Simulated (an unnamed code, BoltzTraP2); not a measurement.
## Strain and the band edges of NaNiO2

Wanted: volume and shear deformation potentials of NaNiO2, with elastic constants from the same runs. The cell was relaxed beforehand at this level; its volume lies 0.5 % under that of the starting entry.

Program: the unnamed code. Level of theory: DFT PBEsol+U, scalar-relativistic, plane waves, PAW. Results are calculated unless marked as measured.

## Step 1: The structure

Symmetry: C2/m, No. 12, monoclinic system. Conventional cell: a = 5.341 Å, b = 2.852 Å, c = 5.577 Å, α = 90.00°, β = 110.86°, γ = 90.00°. Nearest to Na lie 6 O at 2.32 to 2.35 Å. Ni has 6 O at 1.91 to 2.18 Å nearest. Nearest to O lie 3 Ni at 1.91 to 2.18 Å and 3 Na at 2.32 to 2.35 Å. Farther neighbours and most contacts between anions are not listed.

As a file:

```cif
data_structure
_symmetry_space_group_name_H-M 'C2/m'
_symmetry_Int_Tables_number 12
_cell_length_a 5.3410
_cell_length_b 2.8516
_cell_length_c 5.5766
_cell_angle_alpha 90.000
_cell_angle_beta 110.861
_cell_angle_gamma 90.000
_cell_volume 79.36
loop_
_atom_site_label
_atom_site_type_symbol
_atom_site_symmetry_multiplicity
_atom_site_Wyckoff_symbol
_atom_site_fract_x
_atom_site_fract_y
_atom_site_fract_z
_atom_site_occupancy
Na1 Na 2 d 0.00000 0.50000 0.50000 1
Ni1 Ni 2 a 0.00000 0.00000 0.00000 1
O1 O 4 i 0.28596 0.00000 0.80289 1
```

## Step 2: Tight relaxation

The runs that follow take small differences, which need a base closer to rest than an ordinary relaxation gives.

File input.yaml:

```yaml
crystal:
  lattice:
    - [2.6704925801, -1.4257927243, -0.0061597845]
    - [2.6704925801, 1.4257927243, -0.0061597845]
    - [-1.9738349386, 0.0, 5.2155540765]
  atoms:
    - { symbol: Na, position: [0.5, 0.5, 0.5] }
    - { symbol: Ni, position: [0.0, 0.0, 0.0], spin: 1.17 }
    - { symbol: O, position: [0.2859599742, 0.2859599742, 0.802888727] }
    - { symbol: O, position: [0.7140400258, 0.7140400258, 0.197111273] }
kpoints:
  mp_grid: { grid: [14, 14, 8] }
hamiltonian:
  xc: pbesol
  hubbard: { sites: [{ species: Ni, l: d, u_eff: 6.2 }] }
scf:
  occupations: { method: gaussian, width: 0.01 }
output:
  forces: true
  stress: true
  eigenvalues: true
  populations: true
magnetization:
  spin_polarized: true
relax:
  adjacent_minimum: "off"
  f_tol: 0.001
  max_steps: 60
  cell: { stress_tol: 0.01 }
```

Command:

```bash
dft run input.yaml --threads 2 --pin off --max-ram 5120MiB --backend cpu --events-out ev --progress --plain --runs-dir out
```

Numbers of over 12 decimals in the logs are rounded to 6 here.

The program printed:

```text
Na: projections on atomic orbitals take those of the free atom [He] 2s2 2p6 3s1, of charge +0.00 (hamiltonian.pseudopotentials.projection_atoms); the dataset's partial waves leave at most 1.8e-8 of an orbital's norm unspanned inside its sphere
[...]
- { symbol: Ni, position: [0, 0, 0] }
    - { symbol: O, position: [0.286012, 0.286012, 0.802874] }
    - { symbol: O, position: [0.713988, 0.713988, 0.197126] }
--- Löwdin populations: 4 sites ---
  site symbol       q [e]    m [muB]
     0     Na      8.2749     0.0058
     1     Ni     16.7805     1.0911
     2      O      6.8897    -0.0514
     3      O      6.8897    -0.0514
  spilling = 0.004233 (of n_electrons = 39.000000)
[key lines of the parts left out:]
SCF converged after 9 iterations
Magnetization: 1.0000 μB (20.0000 up, 19.0000 down)
Free energy (F): -8399.732986 eV
Fermi energy:    9.074812 eV
P = ⅓ Tr σ = -0.0023 GPa (-0.023 kbar)
```

It took 72 s on 2 threads of AMD EPYC 9R45, shared host; peak memory 1.3 GiB; 2.3 min of CPU time.

Little changed from the start: no atom moved by 0.005 Å and no cell edge by 0.1 %.

Numbers from this step:

```
free energy                         : -8399.7330 eV
magnetization                       : 1.000 μB
absolute magnetization              : 1.380 μB
site moments                        : 0.001062, 1.065, -0.05362, -0.05362 μB
pressure                            : -0.002291 GPa
energy per atom                     : -2099.9332 eV
volume per atom                     : 9.923 Å³
gap by spin                         : 0.1265, 2.625 eV
VBM k                               : 0, 0, -0.5
CBM k                               : 0.1429, -0.1429, -0.5
gap on the ground-state mesh        : 0.1265 eV
direct gap on the ground-state mesh : 0.5307 eV
```

## Step 3: Effective masses

The curvature is taken from levels at small steps around each extremum, in 13 directions and at two step lengths.

File input.yaml:

```yaml
crystal:
  lattice:
    - [2.6711090118, -1.4257214488, -0.0061037126]
    - [2.6711090118, 1.4257214488, -0.0061037126]
    - [-1.9741805741, 0.0, 5.2157604258]
  atoms:
    - { symbol: Na, position: [0.5, 0.5, 0.5] }
    - { symbol: Ni, position: [0.0, 0.0, 0.0], spin: 1.17 }
    - { symbol: O, position: [0.2860120509, 0.2860120509, 0.8028739741] }
    - { symbol: O, position: [0.7139879491, 0.7139879491, 0.1971260259] }
kpoints:
  mp_grid: { grid: [14, 14, 8] }
hamiltonian:
  xc: pbesol
  hubbard: { sites: [{ species: Ni, l: d, u_eff: 6.2 }] }
scf:
  occupations: { method: gaussian, width: 0.01 }
  n_extra_bands: 10
output:
  eigenvalues: true
  populations: true
  eigenstates:
    kpoints:
      - [0.144297977, -0.144297977, -0.5]
      - [0.147698938, -0.140897015, -0.502513605]
      - [0.142482692, -0.142482692, -0.5]
      - [0.144290205, -0.144305748, -0.493359088]
      - [0.145419219, -0.140609533, -0.501777387]
      - [0.14798642, -0.143176734, -0.501777387]
      - [0.146697324, -0.141898629, -0.497081553]
      - [0.146708315, -0.141887638, -0.506473221]
      [... 204 more points cut here ...]
magnetization:
  spin_polarized: true
checkpoint:
  read: start.run
  write: ck
  compress: false
  write_wavefunctions: false
  write_every: 100000
```

The program printed:

```text
[...]
k-point 428 ↓: bands = [... 16 lower, 6.6686, 6.6775, 7.2381, 11.7832, 11.8330, 18.0366, 18.4597, 19.7846, ... 6 higher]
Occupation matrices written to <dir>
--- Löwdin populations: 4 sites ---
  site symbol       q [e]    m [muB]
     0     Na      8.2749     0.0058
     1     Ni     16.7805     1.0911
     2      O      6.8897    -0.0514
     3      O      6.8897    -0.0514
  spilling = 0.004233 (of n_electrons = 39.000000)
[key lines of the parts left out:]
SCF converged after 2 iterations
Magnetization: 1.0000 μB (20.0000 up, 19.0000 down)
Free energy (F): -8399.733004 eV
Fermi energy:    9.074825 eV
```

The job ended after 9.2 s (2 threads; peak memory 1.1 GiB).

This step gave:

```yaml
energy_per_atom: -2099.9333 eV
gap: 0.1263 eV
least_direct_gap_at_the_extrema: 0.5365 eV
```

Principal masses from central differences at 0.008 and 0.03 1/Å; none where several bands meet, where no mass tensor could be fitted or where the gap at the point is too small for a parabola. Band extrema:

| band | point | k1 | k2 | k3 | valleys in the zone | degeneracy | E - E_VBM (eV) | direct gap there (eV) | m1 (m_e) | m2 (m_e) | m3 (m_e) | DOS mass of one valley (m_e) | conductivity mass (m_e) | non-parabolicity (1/eV) |
| --- | --- | --- | --- | --- | --- | --- | --- | --- | --- | --- | --- | --- | --- | --- |
| conduction | (0.14,-0.14,-0.5) | 0.1443 | -0.1443 | -0.5 | 2 | 1 | 0.1263 | 0.5365 | 0.546 | 0.727 | 1.6 | 0.86 | 0.783 | - |
| conduction | (0.13,0.39,0.04) | 0.1313 | 0.3914 | 0.0369 | 4 | 1 | 0.233 | 0.79 | 0.6 | 1.46 | 1.74 | 1.15 | 1.03 | - |
| valence | A | 0 | 0 | -0.5 | 1 | 1 | 0 | 1.324 | 0.546 | 3.19 | 8.87 | 2.49 | 1.33 | - |
| valence | L_2 | 0 | -0.5 | -0.5 | 2 | 1 | -0.2357 | 1.03 | 1.11 | 2.68 | 27.6 | 4.34 | 2.28 | - |

The refined gap is 0.126 eV, within a few meV of the value on the ground-state mesh.

## Step 4: Strained cell: uniform, +0.5 %

Uniform scaling of the cell gives the volume potentials and the stiffness against it.

The cell differs from the one that the last finished run ended in (a 3.028 → 3.043 Å, b 3.028 → 3.043 Å, c 5.577 → 5.605 Å).

File input.yaml:

```yaml
crystal:
  lattice:
    - [2.6844645569, -1.4328500561, -0.0061342311]
    - [2.6844645569, 1.4328500561, -0.0061342311]
    - [-1.984051477, 0.0, 5.2418392279]
  atoms:
    - { symbol: Na, position: [0.5, 0.5, 0.5] }
    - { symbol: Ni, position: [0.0, 0.0, 0.0], spin: 1.17 }
    - { symbol: O, position: [0.2860120509, 0.2860120509, 0.8028739741] }
    - { symbol: O, position: [0.7139879491, 0.7139879491, 0.1971260259] }
kpoints:
  mp_grid: { grid: [12, 12, 6] }
hamiltonian:
  xc: pbesol
  hubbard: { sites: [{ species: Ni, l: d, u_eff: 6.2 }] }
scf:
  occupations: { method: gaussian, width: 0.01 }
  n_extra_bands: 7
output:
  forces: true
  stress: true
  eigenvalues: true
  populations: true
  eigenstates:
    kpoints:
      - [-0.144297977, 0.144297977, 0.5]
      - [-0.131316997, -0.391363753, -0.036902396]
      - [-0.391363753, -0.131316997, -0.036902396]
      - [0.0, 0.0, 0.5]
  write_potential: true
  volumetric_format: npy
magnetization:
  spin_polarized: true
relax:
  adjacent_minimum: "off"
  f_tol: 0.002
  max_steps: 30
```

The program printed:

```text
[...]
- { symbol: Ni, position: [0, 0, 0] }
    - { symbol: O, position: [0.286830, 0.286830, 0.803821] }
    - { symbol: O, position: [0.713170, 0.713170, 0.196179] }
--- Löwdin populations: 4 sites ---
  site symbol       q [e]    m [muB]
     0     Na      8.2759     0.0062
     1     Ni     16.7794     1.1157
     2      O      6.8895    -0.0641
     3      O      6.8895    -0.0641
  spilling = 0.004251 (of n_electrons = 39.000000)
[key lines of the parts left out:]
SCF converged after 7 iterations
Magnetization: 1.0000 μB (20.0000 up, 19.0000 down)
Free energy (F): -8399.729918 eV
Fermi energy:    8.858488 eV
P = ⅓ Tr σ = -1.6280 GPa (-16.280 kbar)
```

Elapsed: 35 s, on 2 threads; peak memory 0.95 GiB.

Relaxation path:

```csv
step,energy less that of the first step (eV),largest force component (eV/Å)
1,0.0000,0.0832
2,-0.0003,0.0439
3,-0.0005,0.0048
4,-0.0005,0.0003
```

The run keeps the 4 symmetry operations that it works with, so distortions that break them were not tested.

Final coordinates:

```cif
data_structure
_symmetry_space_group_name_H-M 'P 1'
_symmetry_Int_Tables_number 1
_cell_length_a 3.0429
_cell_length_b 3.0429
_cell_length_c 5.6048
_cell_angle_alpha 108.311
_cell_angle_beta 108.311
_cell_angle_gamma 56.183
_cell_volume 40.29
loop_
_atom_site_label
_atom_site_type_symbol
_atom_site_fract_x
_atom_site_fract_y
_atom_site_fract_z
_atom_site_occupancy
Na1 Na 0.50000 0.50000 0.50000 1
Ni2 Ni 0.00000 0.00000 0.00000 1
O3 O 0.28683 0.28683 0.80382 1
O4 O 0.71317 0.71317 0.19618 1
```

From the run's Fermi level; bands 1 to 39 are filled; both spin channels merged, filled and empty levels each in order. Levels at the listed points:

```csv
k1,k2,k3,band 37 (eV),band 38 (eV),band 39 (eV),band 40 (eV),band 41 (eV),band 42 (eV)
-0.1443,0.1443,0.5,-1.407,-1.089,-0.4713,0.0301,1.917,2.696
-0.1313,-0.3914,-0.0369,-1.692,-1.417,-0.616,0.1343,2.012,2.771
-0.3914,-0.1313,-0.0369,-1.692,-1.417,-0.616,0.1343,2.012,2.771
0,0,0.5,-1.15,-1.123,-0.071,1.225,2.819,2.825
```

The pressure is -1.63 GPa.

First to last step the energy falls by 0.000 eV; the largest move, 0.006 Å, is that of O4 and 1 other atom alike.

## Step 5: Strained cell: uniform, -0.5 %

The opposite sign, so that central differences cancel the even orders.

The cell differs from the one that the last finished run ended in (a 3.043 → 3.013 Å, b 3.043 → 3.013 Å, c 5.605 → 5.549 Å).

input.yaml, as its differences from that of step 4:

```diff
@@ -2,5 +2,5 @@
   lattice:
-    - [2.6844645569, -1.4328500561, -0.0061342311]
-    - [2.6844645569, 1.4328500561, -0.0061342311]
-    - [-1.984051477, 0.0, 5.2418392279]
+    - [2.6577534667, -1.4185928416, -0.006073194]
+    - [2.6577534667, 1.4185928416, -0.006073194]
+    - [-1.9643096713, 0.0, 5.1896816237]
   atoms:
```

The program printed:

```text
[...]
Crystal: 4 atoms, lattice volume = 39.099 Å³
Basis set: ecut = 420 eV, 759 PW (Γ), exchange–correlation on 48×48×80 points (8 copies of the dense FFT grid, shifted against one another)
Bands: 27, of which v1, the nominal top of the filled ones, is band 20 counted from 1 (19 counted from 0)
Symmetry: 4 space group operations
[...]
- { symbol: Ni, position: [0.0, 0.0, 0.0] }
    - { symbol: O, position: [0.285193, 0.285193, 0.801916] }
    - { symbol: O, position: [0.714807, 0.714807, 0.198084] }
--- Löwdin populations: 4 sites ---
  site symbol       q [e]    m [muB]
     0     Na      8.2740     0.0056
     1     Ni     16.7817     1.0670
     2      O      6.8900    -0.0390
     3      O      6.8900    -0.0390
  spilling = 0.004217 (of n_electrons = 39.000000)
[key lines of the parts left out:]
SCF converged after 7 iterations
Magnetization: 1.0000 μB (20.0000 up, 19.0000 down)
Free energy (F): -8399.729797 eV
Fermi energy:    9.341965 eV
P = ⅓ Tr σ = 1.7651 GPa (17.651 kbar)
```

Elapsed: 35 s, on 2 threads; peak memory 0.94 GiB; 68 s of CPU time.

Step by step:

```
step  energy less that of the first step (eV)  largest force component (eV/Å)
   1                                   0.0000                          0.0904
   2                                  -0.0004                          0.0479
   3                                  -0.0005                          0.0047
   4                                  -0.0005                          0.0001
```

Forces are held to the 4 operations that the run works with; a distortion that breaks them can't arise in this run.

The relaxed structure:

```xyz
4
Lattice="2.6578 -1.4186 -0.0061 2.6578 1.4186 -0.0061 -1.9643 0.0000 5.1897" Properties=species:S:1:pos:R:3 pbc="T T T"
Na    1.6756    0.0000    2.5888
Ni    0.0000    0.0000    0.0000
O    -0.0593    0.0000    4.1582
O     3.4105    0.0000    1.0193
```

From the run's Fermi level; bands 1 to 39 are filled; both spin channels merged, filled and empty levels each in order. Levels at the listed points:

```
     k1       k2       k3  band 37 (eV)  band 38 (eV)  band 39 (eV)  band 40 (eV)  band 41 (eV)  band 42 (eV)
-0.1443   0.1443      0.5        -1.503        -1.174       -0.5206        0.0525         1.808         2.624
-0.1313  -0.3914  -0.0369        -1.802        -1.531       -0.6692         0.161         1.903         2.698
-0.3914  -0.1313  -0.0369        -1.802        -1.531       -0.6692         0.161         1.903         2.698
      0        0      0.5        -1.247        -1.235       -0.1005         1.252         2.725         2.758
```

The pressure is 1.77 GPa.

## Step 6: Strained cell: along x, +0.5 %

A stretch along x gives the potentials and stresses for that axis.

The cell differs from the one that the last finished run ended in (a 3.013 → 3.040 Å, b 3.013 → 3.040 Å, c 5.549 → 5.580 Å, γ 56.2 → 55.9°).

input.yaml, as its differences from that of step 5:

```diff
@@ -2,5 +2,5 @@
   lattice:
-    - [2.6577534667, -1.4185928416, -0.006073194]
-    - [2.6577534667, 1.4185928416, -0.006073194]
-    - [-1.9643096713, 0.0, 5.1896816237]
+    - [2.6844645569, -1.4257214488, -0.0061037126]
+    - [2.6844645569, 1.4257214488, -0.0061037126]
+    - [-1.984051477, 0.0, 5.2157604258]
   atoms:
```

The program printed:

```text
[...]
Crystal: 4 atoms, lattice volume = 39.890 Å³
Basis set: ecut = 420 eV, 771 PW (Γ), exchange–correlation on 48×48×80 points (8 copies of the dense FFT grid, shifted against one another)
Bands: 27, of which v1, the nominal top of the filled ones, is band 20 counted from 1 (19 counted from 0)
Symmetry: 4 space group operations
[...]
- { symbol: Ni, position: [0, 0, 0] }
    - { symbol: O, position: [0.286418, 0.286418, 0.803044] }
    - { symbol: O, position: [0.713582, 0.713582, 0.196956] }
--- Löwdin populations: 4 sites ---
  site symbol       q [e]    m [muB]
     0     Na      8.2753     0.0058
     1     Ni     16.7801     1.0949
     2      O      6.8896    -0.0532
     3      O      6.8896    -0.0532
  spilling = 0.004240 (of n_electrons = 39.000000)
[key lines of the parts left out:]
SCF converged after 4 iterations
Magnetization: 1.0000 μB (20.0000 up, 19.0000 down)
Free energy (F): -8399.732376 eV
Fermi energy:    9.013061 eV
P = ⅓ Tr σ = -0.5285 GPa (-5.285 kbar)
```

The job ended after 32 s (2 threads; peak memory 0.96 GiB).

Hardly anything moved in the relaxation; the energy changed by under 0.2 meV an atom.

From the run's Fermi level; bands 1 to 39 are filled; both spin channels merged, filled and empty levels each in order. Levels at the listed points:

| k1 | k2 | k3 | band 37 (eV) | band 38 (eV) | band 39 (eV) | band 40 (eV) | band 41 (eV) | band 42 (eV) |
| --- | --- | --- | --- | --- | --- | --- | --- | --- |
| -0.1443 | 0.1443 | 0.5 | -1.429 | -1.111 | -0.4985 | 0.0521 | 1.872 | 2.653 |
| -0.1313 | -0.3914 | -0.0369 | -1.729 | -1.437 | -0.6418 | 0.1574 | 1.963 | 2.727 |
| -0.3914 | -0.1313 | -0.0369 | -1.729 | -1.437 | -0.6418 | 0.1574 | 1.963 | 2.727 |
| 0 | 0 | 0.5 | -1.185 | -1.176 | -0.097 | 1.25 | 2.778 | 2.785 |

## Step 7: Strained cell: along x, -0.5 %

The same strain reversed: the difference of the two runs gives the linear term.

The cell differs from the one that the last finished run ended in (a 3.040 → 3.016 Å, b 3.040 → 3.016 Å, α 108.4 → 108.2°, β 108.4 → 108.2°, γ 55.9 → 56.4°; other edges change by under 0.2 %).

input.yaml, as its differences from that of step 6:

```diff
@@ -2,5 +2,5 @@
   lattice:
-    - [2.6844645569, -1.4257214488, -0.0061037126]
-    - [2.6844645569, 1.4257214488, -0.0061037126]
-    - [-1.984051477, 0.0, 5.2157604258]
+    - [2.6577534667, -1.4257214488, -0.0061037126]
+    - [2.6577534667, 1.4257214488, -0.0061037126]
+    - [-1.9643096713, 0.0, 5.2157604258]
   atoms:
```

The program printed:

```text
[...]
Crystal: 4 atoms, lattice volume = 39.493 Å³
Basis set: ecut = 420 eV, 767 PW (Γ), exchange–correlation on 48×48×80 points (8 copies of the dense FFT grid, shifted against one another)
Bands: 27, of which v1, the nominal top of the filled ones, is band 20 counted from 1 (19 counted from 0)
Symmetry: 4 space group operations
[...]
- { symbol: Ni, position: [0, 0, 0] }
    - { symbol: O, position: [0.285621, 0.285621, 0.802689] }
    - { symbol: O, position: [0.714379, 0.714379, 0.197311] }
--- Löwdin populations: 4 sites ---
  site symbol       q [e]    m [muB]
     0     Na      8.2746     0.0059
     1     Ni     16.7809     1.0876
     2      O      6.8898    -0.0496
     3      O      6.8898    -0.0496
  spilling = 0.004227 (of n_electrons = 39.000000)
[key lines of the parts left out:]
SCF converged after 4 iterations
Magnetization: 1.0000 μB (20.0000 up, 19.0000 down)
Free energy (F): -8399.732411 eV
Fermi energy:    9.182017 eV
P = ⅓ Tr σ = 0.5468 GPa (5.468 kbar)
```

Elapsed: 34 s, on 2 threads; peak memory 0.95 GiB; 66 s of CPU time.

Hardly anything moved in the relaxation; the energy changed by under 0.2 meV an atom.

From the run's Fermi level; bands 1 to 39 are filled; both spin channels merged, filled and empty levels each in order. Levels at the listed points:

```
     k1       k2       k3  band 37 (eV)  band 38 (eV)  band 39 (eV)  band 40 (eV)  band 41 (eV)  band 42 (eV)
-0.1443   0.1443      0.5        -1.481         -1.15       -0.4924        0.0297         1.853         2.668
-0.1313  -0.3914  -0.0369        -1.765        -1.509       -0.6423        0.1376         1.952         2.743
-0.3914  -0.1313  -0.0369        -1.765        -1.509       -0.6423        0.1376         1.952         2.743
      0        0      0.5        -1.199        -1.192       -0.0737         1.227         2.765           2.8
```

(Continued in part 2 of 2.)

[Launcher and loader lines and one remark on files are left out of these logs.]

[Logs are printed without paths, hosts, clocks, repeated set-up lines and the standing remarks that a program may print on its own settings, such as how far it seeks lower states.]

[Hosts, paths, dates, database ids (printed as entryN), source tags and the programs' standing remarks are cut or masked in the printed files.]
